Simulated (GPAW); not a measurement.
**Bands by layer and vacuum level of bilayer T-TaS2**

How far below the vacuum do the levels of bilayer T-TaS2 lie, and where along the normal do they sit? The plain 1×1 cell leaves out the charge-density wave that the real sheet forms. Spin–orbit coupling is left out of the bands unless a step names it.

Program: GPAW 26.7.0. Level of theory: DFT, PBEsol, PAW datasets of GPAW, plane waves, scalar-relativistic. Results are calculated unless marked as measured.

### 1. The starting structure

Symmetry: P-3m1, No. 164, trigonal system. The conventional cell has a = 3.350 Å, b = 3.350 Å, c = 5.860 Å, α = 90.00°, β = 90.00°, γ = 120.00°. Nearest to Ta lie 6 S at 2.43 Å. S has 3 Ta at 2.43 Å nearest. Farther neighbours and most contacts between anions are not listed.

Coordinates:

```
Ta S
1.0
     3.35000    0.00000    0.00000
    -1.67500    2.90119    0.00000
     0.00000    0.00000    5.86000
Ta S
1 2
Direct
  0.00000 0.00000 0.00000
  0.66667 0.33333 0.75000
  0.33333 0.66667 0.25000
```

### 2. The crystal that the slab is cut from

The crystal itself, as given and without relaxation, is the reference for what the surface changes.

Contents of run.py:

```python
import json
import numpy as np
from ase import Atoms
from ase.parallel import paropen
from gpaw import GPAW, PW, FermiDirac, Mixer, MixerDif, setup_paths

setup_paths.insert(0, '.')
atoms = Atoms(['Ta', 'S', 'S'],
              cell=[[3.35, 0.0, 0.0], [-1.675, 2.901185, 0.0], [0.0, 0.0, 5.86]],
              scaled_positions=[[0.0, 0.0, 0.0], [0.666667, 0.333333, 0.75], [0.333333, 0.666667, 0.25]],
              pbc=(True, True, True))
params = dict(mode=PW(420),
              xc='PBEsol',
              kpts={'size': (12, 12, 4), 'gamma': True},
              occupations=FermiDirac(0.02),
              nbands=-4,
              maxiter=200,
              txt='gs.txt')
atoms.calc = calc = GPAW(**params)
atoms.get_potential_energy()
ef = calc.get_fermi_level()
nk, ns = len(calc.get_ibz_k_points()), calc.get_number_of_spins()
out = dict(free=atoms.get_potential_energy(force_consistent=True), ef=ef, nel=calc.get_number_of_electrons(), cell=atoms.cell[:], frac=atoms.get_scaled_positions(wrap=False),
           eig=[[calc.get_eigenvalues(k, s) for k in range(nk)] for s in range(ns)], forces=atoms.get_forces(apply_constraint=False))
with paropen('out.json', 'w') as f:
    json.dump(out, f, default=lambda a: a.tolist())
```

Command:

```
gpaw-setup -f PBEsol Ta > setup.log
gpaw-setup -f PBEsol S > setup.log
OMP_NUM_THREADS=1 mpirun -n 4 gpaw python run.py > run.log
```

Numbers of over 12 decimals in the logs are rounded to 6 here.

Output:

```text
__  _  _
 | _ |_)|_||  |
 |__||  | ||/\| - 26.7.0

units:  Angstrom and eV
cores:  4
OpenMP: True

Versions:

Paths:

Git-hashes:

OMP_NUM_THREADS: 1

Environment variables:
  GPAW_CPUPY:          False
  GPAW_DEBUG:          False
  GPAW_MPI_BACKEND:    cgpaw
  GPAW_MPI_OPTIONS:    None
  GPAW_NO_C_EXTENSION: False
  GPAW_NO_GPU_MPI:     False
  GPAW_TRACE:          False
  GPAW_USE_GPUS:       False

Input parameters:
  mode=PW(ecut=420.0),
  kpts=MonkhorstPack(size=(12, 12, 4), gamma=True),
  maxiter=200,
  nbands=-4,
  occupations=Occupations(name='fermi-dirac', width=0.02, fixmagmom=False),
  xc=XC(name='PBEsol')

Diagonalizing LCAO Hamiltonian
Converting LCAO to pw mode

            S

         S

       Ta

Atoms  # Å, Bohr magnetons
|   | symbol |         x |        y |        z |    initial magnetic moments |
|---|--------|-----------|----------|----------|-----------------------------|
| 0 |     Ta |  0.000000 | 0.000000 | 0.000000 | ( 0.0000,  0.0000,  0.0000) |
| 1 |      S |  1.675002 | 0.967061 | 4.395000 | ( 0.0000,  0.0000,  0.0000) |
| 2 |      S | -0.000002 | 1.934124 | 1.465000 | ( 0.0000,  0.0000,  0.0000) |

Unit cell  # Å
| periodic |         x |        y |        z |  lengths |     angles |
|----------|-----------|----------|----------|----------|------------|
|      yes |  3.350000 | 0.000000 | 0.000000 | 3.350000 |  90.000000 |
|      yes | -1.675000 | 2.901185 | 0.000000 | 3.350000 |  90.000000 |
|      yes |  0.000000 | 0.000000 | 5.860000 | 5.860000 | 120.000001 |

Number of symmetries: 2
Symmetry operations  # r_c * U_cc + t_c -> r_c
|   | kind |            matrix            |
|---|------|------------------------------|
| 0 |  E   |  1, 0, 0,  0, 1, 0,  0, 0, 1 |
| 1 |  i   | -1, 0, 0,  0,-1, 0,  0, 0,-1 |

BZ-sampling:
  Number of BZ points: 576
  Number of IBZ points: 292

  Monkhorst-Pack size: [12, 12, 4]
  Monkhorst-Pack shift: [0.041667, 0.041667, 0.125]

K-points  # in reciprocal-cell coordinates
|     |                                coordinates |     weight |
|-----|--------------------------------------------|------------|
|   0 | ( -0.00000000,  -0.00000000,   0.00000000) | 0.00173611 |
|   1 | ( -0.00000000,  -0.00000000,   0.25000000) | 0.00347222 |
|   2 | ( -0.00000000,  -0.00000000,   0.50000000) | 0.00173611 |
|   3 | ( -0.00000000,   0.08333333,  -0.25000000) | 0.00347222 |
|   4 | ( -0.00000000,   0.08333333,   0.00000000) | 0.00347222 |
|   5 | ( -0.00000000,   0.08333333,   0.25000000) | 0.00347222 |
|   6 | ( -0.00000000,   0.08333333,   0.50000000) | 0.00347222 |
|   7 | ( -0.00000000,   0.16666667,  -0.25000000) | 0.00347222 |
|   8 | ( -0.00000000,   0.16666667,   0.00000000) | 0.00347222 |
|   9 | ( -0.00000000,   0.16666667,   0.25000000) | 0.00347222 |
| ... |                                            |            |
| 291 | (  0.50000000,   0.50000000,   0.50000000) | 0.00173611 |

Plane wave coefficients: 1136
Cutoff: 420.0 eV

Spin-components: 1 (collinear spins)
Bands:           16
Projectors:      16
Spin-degeneracy: 2
Datatype:        complex128

  Storage: CPU
  Wave functions: 84_843_520 bytes (21_210_880 per core)
  Projectors: 121_962_560 bytes (30_490_640 per core)

Parallelization:
  kpt:    4
  domain: 1
  band:   1

Density:
  Valence electrons: 25.0
  Components: 1
  Grid points: [16 16 28]
  Charge: 0.0  # |e|

Potential:
  Grid points: [16 16 28]

species:
  Ta:
    name:    Tantalum
    Z:       73.0
    valence: 13
    core:    60
    charge:  0.0  # [|e|]
    compensation charges:
      type: gauss
      rc: 0.42  # [Å]
      lmax: 2
    cutoffs:
      filter: 2.36  # [Å]
      core: 3.45  # [Å]
    projectors
    | kind |    occ | energy [eV] | rcut [Å] |
    |------|--------|-------------|----------|
    |   5s |  2.000 |     -72.818 |    1.365 |
    |   6s |  2.000 |      -5.457 |    1.365 |
    |   5p |  6.000 |     -39.444 |    1.349 |
    |   6p |  0.000 |      -1.369 |    1.349 |
    |   5d |  3.000 |      -3.632 |    1.307 |
    |    d |        |      23.579 |    1.307 |

    Using partial waves for Ta as LCAO basis

  S:
    name:    Sulfur
    Z:       16.0
    valence: 6
    core:    10
    charge:  0.0  # [|e|]
    compensation charges:
      type: gauss
      rc: 0.24  # [Å]
      lmax: 2
    cutoffs:
      filter: 1.77  # [Å]
      core: 1.66  # [Å]
    projectors
    | kind |    occ | energy [eV] | rcut [Å] |
    |------|--------|-------------|----------|
    |   3s |  2.000 |     -17.192 |    0.974 |
    |   3p |  4.000 |      -6.978 |    0.979 |
    |    s |        |      10.020 |    0.974 |
    |    p |        |      20.234 |    0.979 |
    |    d |        |       0.000 |    0.900 |

    Using partial waves for S as LCAO basis

Reference energy: -445726.538969  # eV

eigensolver:
  PPCG
  Converge bands: occupied
  niter=2

density mixing:
  MSR1-Mixer
  Pratt-step length: 0.05
  Maximum mixing coefficient: 0.75
  Old densities: 10
  SVD Regularization: 0.005
  Good broyden scale: 1.0
  Trust region scale: 1.0
  Backstep threshold: 4.0
  History deletion threshold: 6.0
  Fourier metric: weight=20.0, sigma=0.015

occupation numbers:
  Fermi-Dirac:
    width: 0.0200  # eV

poisson solver:
  ecut: 3360.0  # eV

xc functional:
  name: PBEsol with 2 nearest neighbor stencil

Initialization done in: 1.418 s

convergence criteria:
- Maximum [total energy] change in last 3 cyles: 0.0005 eV / valence electron
- Maximum integral of absolute [dens]ity change: 0.0001 electrons / valence electron
- Maximum integral of absolute [eigenst]ate change: 4e-08 eV^2 / valence electron
maximum number of iterations: 200

SCF iterations
|iter     |     time |      energy | eigst |  dens |
|---------|----------|-------------|-------|-------|
|iter:   1|       0s |  -22.957225 | +0.29 |       |
|iter:   2|       1s |  -22.892851 | -1.34 | -1.13 |
|iter:   3|       2s |  -22.521879 | -0.91 | -1.18 |
|iter:   4|       3s |  -22.506074 | -1.55 | -1.61 |
|iter:   5|       4s |  -22.498158 | -2.37 | -1.84 |
|iter:   6|       5s |  -22.497415c| -3.48 | -2.12 |
|iter:   7|       6s |  -22.497418c| -4.48 | -3.12 |
|iter:   8|       7s |  -22.497416c| -5.93 | -3.59 |
|iter:   9|       8s |  -22.497416c| -6.82 | -4.15c|
|iter:  10|       8s |  -22.497416c| -7.69c| -4.91c|

Converged in 10 steps
SCF loop duration: 9.091 s (0.909 s/step)
Energy contributions relative to reference atoms: (reference = -445726.538969)

Energy contributions:
  Kinetic:          26.249118
  Coulomb:         -26.901002
  Zero:             -0.173636
  External:          0.000000
  Xc:              -21.670560
  Entropy:          -0.002672
  Spinorbit:         0.000000
  ----------------------------
  Free energy:     -22.498752
  Extrapolated:    -22.497416

dipole moment: (-6.021624, -10.429758, -21.066695)  # |e|*Ang

Fermi level: 7.931
Eigenvalues  # (at kpt = [-0.000, -0.000, 0.000])
| band index |      eig [eV] | occ [0-2] |
|------------|---------------|-----------|
|          0 |       -60.595 |     2.000 |
|        ... |               |           |
|          4 |        -7.191 |     2.000 |
|          5 |        -5.096 |     2.000 |
|          6 |         0.938 |     2.000 |
|          7 |         3.691 |     2.000 |
|          8 |         3.691 |     2.000 |
|          9 |         6.621 |     2.000 |
|         10 |         7.174 |     2.000 |
|         11 |         7.174 |     2.000 |
|         12 |         7.936 |     0.868 |
|         13 |         7.936 |     0.867 |
|         14 |         8.182 |     0.000 |
|         15 |        12.030 |     0.000 |

No gap
No difference between direct/indirect transitions

Forces  # eV/Ang
|        x |        y |        z |
|----------|----------|----------|
|  0.00000 |  0.00000 |  0.00000 |  # Ta   0
| -0.00001 |  0.00000 | -1.03248 |  # S    1
|  0.00001 | -0.00000 |  1.03248 |  # S    2

Force computation time: 0.099  # s
```

It took 12 s on 4 MPI ranks of Intel Xeon 6975P-C (Granite Rapids), shared host.

Numbers from this step:

| Quantity | Value |
| --- | --- |
| free energy | -22.50 eV |
| Fermi energy | 7.931 eV |

(Continued in part 2 of 3.)

[Logs are printed without paths, hosts, clocks, repeated set-up lines and the standing remarks that a program may print on its own settings, such as how far it seeks lower states.]

[Hosts, paths, dates, database ids (printed as entryN), source tags and the programs' standing remarks are cut or masked in the printed files.]

[Maps of the electrostatic potential energy from the unnamed code leave out the sawtooth potential of an applied field or a dipole correction, so their vacuum need not be flat; work functions include it.]
